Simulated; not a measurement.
# Sharvin conductance of Be (P6_3/mmc), part 3 of 3

Aim: how many channels does Be (P6_3/mmc) offer at the Fermi level, and how does that depend on direction?

unnamed code; plane-wave DFT, PBE, PAW files; ballistic transport by layer matching (Landauer), zero bias.

So far. Step 6 (Current along the normal of (101)): The ballistic conductance of the lead is 3.9e14 S/m², 9.0 % under the 4.3e14 S/m² of the last finished run, within the error estimates, leads' steps apart, of 12 and 6.2 %.

**10. Transmission mesh of span 130 Å: output.transmission.kmesh = [66, 66]**

This rung of the mesh ladder takes 66×66 points.

Input file input.yaml:

```yaml
crystal:
  lattice:
    - [2.2866, 0.0, 0.0]
    - [-1.1433, 1.9802536883, 0.0]
    - [0.0, 0.0, 3.5833]
  atoms:
    - { symbol: Be, position: [0.6666666667, 0.3333333333, 0.25] }
    - { symbol: Be, position: [0.3333333333, 0.6666666667, 0.75] }
hamiltonian:
  xc: pbe
scf:
  occupations: { method: fermi_dirac, width: 0.05 }
kpoints:
  mp_grid: { grid: [20, 20, 11] }
output:
  transmission:
    leads: [[0, 0]]
    kmesh: [66, 66]
    e_range: [-0.27, 0.27]
    de: 0.036
```

On the command line:

```sh
> dft run input.yaml --threads 4 --pin off --max-ram 15360MiB --backend cpu --events-out ev --progress --plain --runs-dir out
```

Numbers of over 12 decimals in the logs are rounded to 6 here.

The program printed:

```text
[...]
Crystal: 2 atoms, lattice volume = 16.225 Å³
Basis set: ecut = 420 eV, 311 PW (Γ)
Bands: 6, of which v1, the nominal top of the filled ones, is band 2 counted from 1 (1 counted from 0)
Symmetry: 24 space group operations
[...]
k-points: 264 of 4400
[...]
SCF iter   1: F=—  HF=-185.524688 eV  |F-HF|=—  |Δ(HF+E_count)|=         —  Δρ=9.14e-4  dr2=8.92e-5  ethr=1.77e-3  ⟨swp⟩=5.5  Hψ=14292  notcnv=0
[...]
SCF iter   6: F=-185.524683 eV  HF=-185.524683 eV  |F-HF|=0.00e0  |Δ(HF+E_count)|=  2.42e-12  Δρ=2.31e-8  dr2=5.67e-14  ethr=1.00e-12  ⟨swp⟩=1.0  Hψ=3961  notcnv=0
SCF 1 converged in 6 iterations: F = -185.524683 eV  dr2 = 5.67e-14
[...]
transmission: 200 of 1985 steps passed
transmission: 400 of 1985 steps passed
[...]
transmission: 1985 of 1985 steps passed
SCF converged after 6 iterations
Free energy (F): -185.524683 eV
[...]
Internal energy: -185.523796 eV  (E = F + TS)
E sigma→0 (E₀):  -185.524239 eV
Entropy (-TS):   -0.000887 eV (-0.443 meV/atom)
Fermi energy:    7.810430 eV
[...]
--- Band table (eV; the first three rows and the last of 264) ---
[...]
--- Transmission ---
  basis      : 37 plane waves across, 5 finite elements along
  points     : 397, standing for a mesh of 66 x 66
[...]
crystal 0  : Be2, at the sites [0, 0], period 3.5833 Å: whole cells are its period
[...]
filled         : 83.4 meV under the level at which it is neutral
    channels       : 1.988062e-1 a spin
[...]
slowest decay  : 0.0083 /Å at (0.3333, 0.0606)
```

Elapsed: 7.3 s, on 4 threads of AMD EPYC 9R45, shared host; peak memory 0.36 GiB.

This step gave:

- free energy: -185.5247 eV
- energy at zero smearing: -185.5242 eV
- Fermi energy: 7.810 eV
- cell area: 4.528 Å²
- ballistic conductance of the lead: 3.38e14 S/m²
- estimated errors of the lead's conductance: 0, 6.6, 10.4 % (band edges, k-mesh, distance from neutral)
- lead conductance per cell: 0.1977 G₀

Per spin. Open channels, zone mean, lead against energy, zero at the Fermi level:

| energy (eV) | open channels, zone mean, lead |
| --- | --- |
| -0.270 | 0.248 |
| -0.234 | 0.236 |
| -0.198 | 0.225 |
| -0.162 | 0.218 |
| -0.126 | 0.210 |
| -0.090 | 0.207 |
| -0.054 | 0.192 |
| -0.018 | 0.203 |
| 0.018 | 0.199 |
| 0.054 | 0.185 |
| 0.090 | 0.173 |
| 0.126 | 0.166 |
| 0.162 | 0.152 |
| 0.198 | 0.148 |
| 0.234 | 0.137 |
| 0.270 | 0.133 |

Open channels over k1 and k2. At -0.0180 eV from the Fermi level (the log's summary may quote the solved energy on the other side of it).

Values, 12 rows by 16 columns, each cell a mean:
```
0.00 0.00 0.02 0.89 1.00 0.77 0.18 0.00 0.00 0.00 0.00 0.09 0.57 0.00 0.00 0.00
0.00 0.06 0.49 0.42 0.27 0.27 0.34 0.32 0.23 0.04 0.00 0.00 0.49 0.75 0.12 0.00
0.77 0.93 0.14 0.00 0.00 0.00 0.00 0.00 0.05 0.42 0.75 0.66 0.60 0.61 0.30 0.53
0.82 0.94 0.00 0.00 0.00 0.00 0.00 0.00 0.00 0.00 0.13 0.79 0.90 0.03 0.00 0.09
0.06 0.73 0.05 0.00 0.00 0.00 0.00 0.00 0.00 0.00 0.00 0.02 0.61 0.20 0.00 0.00
0.00 0.09 0.30 0.00 0.00 0.00 0.00 0.00 0.00 0.00 0.00 0.00 0.01 0.38 0.00 0.00
0.00 0.00 0.28 0.18 0.00 0.00 0.00 0.00 0.00 0.00 0.00 0.00 0.00 0.14 0.32 0.00
0.00 0.00 0.02 0.77 0.20 0.00 0.00 0.00 0.00 0.00 0.00 0.00 0.00 0.00 0.70 0.29
0.35 0.00 0.00 0.65 0.97 0.42 0.01 0.00 0.00 0.00 0.00 0.00 0.00 0.00 0.70 1.00
0.45 0.23 0.91 0.58 0.45 0.62 0.51 0.28 0.00 0.00 0.00 0.00 0.00 0.11 0.81 0.64
0.00 0.00 0.45 0.55 0.00 0.00 0.00 0.04 0.28 0.44 0.45 0.45 0.53 0.55 0.01 0.00
0.00 0.00 0.00 0.55 0.35 0.00 0.00 0.00 0.00 0.03 0.42 0.93 0.97 0.10 0.00 0.00
```
Columns: k1 (b1) from -0.5 to 0.485; rows upwards: k2 (b2) from -0.5 to 0.485.

K parallel (0, 0); listed up to 1.5 Å⁻¹. Im kz of the slowest decaying states against energy, zero at the Fermi level:

| energy (eV) | Im kz of the slowest decaying states (Å⁻¹) |
| --- | --- |
| -0.270 | 0.213 |
| -0.234 | 0.211 |
| -0.198 | 0.209 |
| -0.162 | 0.207 |
| -0.126 | 0.205 |
| -0.090 | 0.203 |
| -0.054 | 0.200 |
| -0.018 | 0.198 |
| 0.018 | 0.196 |
| 0.054 | 0.193 |
| 0.090 | 0.191 |
| 0.126 | 0.188 |
| 0.162 | 0.186 |
| 0.198 | 0.183 |
| 0.234 | 0.180 |
| 0.270 | 0.177 |

**11. Conductance against the mesh**

This step: plane-wave DFT, PBE, PAW files; ballistic transport by layer matching (Landauer), zero bias; conductance against the mesh across the current.

Ballistic conductance of the lead against span of the mesh:

| span of the mesh (Å) | ballistic conductance of the lead (S/m²) |
| --- | --- |
| 20.0 | 2.4e14 |
| 40.0 | 3.1e14 |
| 80.0 | 3.3e14 |
| 130.0 | 3.4e14 |

**12. What came out**

| Quantity | Value |
| --- | --- |
| Sharvin conductance along the normal of (001) | 3.3e14 S/m² |
| Sharvin conductance along the normal of (100) | 4.0e14 S/m² |
| Sharvin conductance along the normal of (110) | 4.3e14 S/m² |
| Sharvin conductance along the normal of (101) | 3.9e14 S/m² |
| DOS at the Fermi level per atom | 0.0652 states/eV an atom |
| r.m.s. Fermi speed | 1.2e6 m/s |
| resistivity × relaxation time | 1.5e-21 Ω m s |

**Reading.** Be (P6_3/mmc) conducts ballistically at 0.33 to 0.43×10¹⁵ S/m², below copper's free-electron value, G0 k_F²/4π = 1.14×10¹⁵ S/m² for k_F = 1.36 Å⁻¹. The mean over these directions is 0.38×10¹⁵ S/m²; for a spherical Fermi surface 3/(4 G/A) would give ρλ = 20×10⁻¹⁶ Ω m², and narrow wires want a small ρλ. The best direction conducts 31 % more than the worst, well beyond the error estimate of up to 13 % for each. This Fermi surface has several sheets, so the spherical formula is a guide alone. With the measured resistivity, 3.76 µΩ cm at 300 K (CRC Handbook of Chemistry and Physics, 84th ed., 2003, Electrical Resistivity of Pure Metals), ρτ gives a relaxation time of 40 fs and a mean free path near 50 nm. A ballistic conductance counts channels; it says nothing of how often electrons scatter. Among the rungs at advised settings, the program's error estimates for the conductances, leads' steps apart, run from 6.2 to 13 %.

[Logs are printed without paths, hosts, clocks, repeated set-up lines and the standing remarks that a program may print on its own settings, such as how far it seeks lower states.]

[Hosts, paths, dates, database ids (printed as entryN), source tags and the programs' standing remarks are cut or masked in the printed files.]
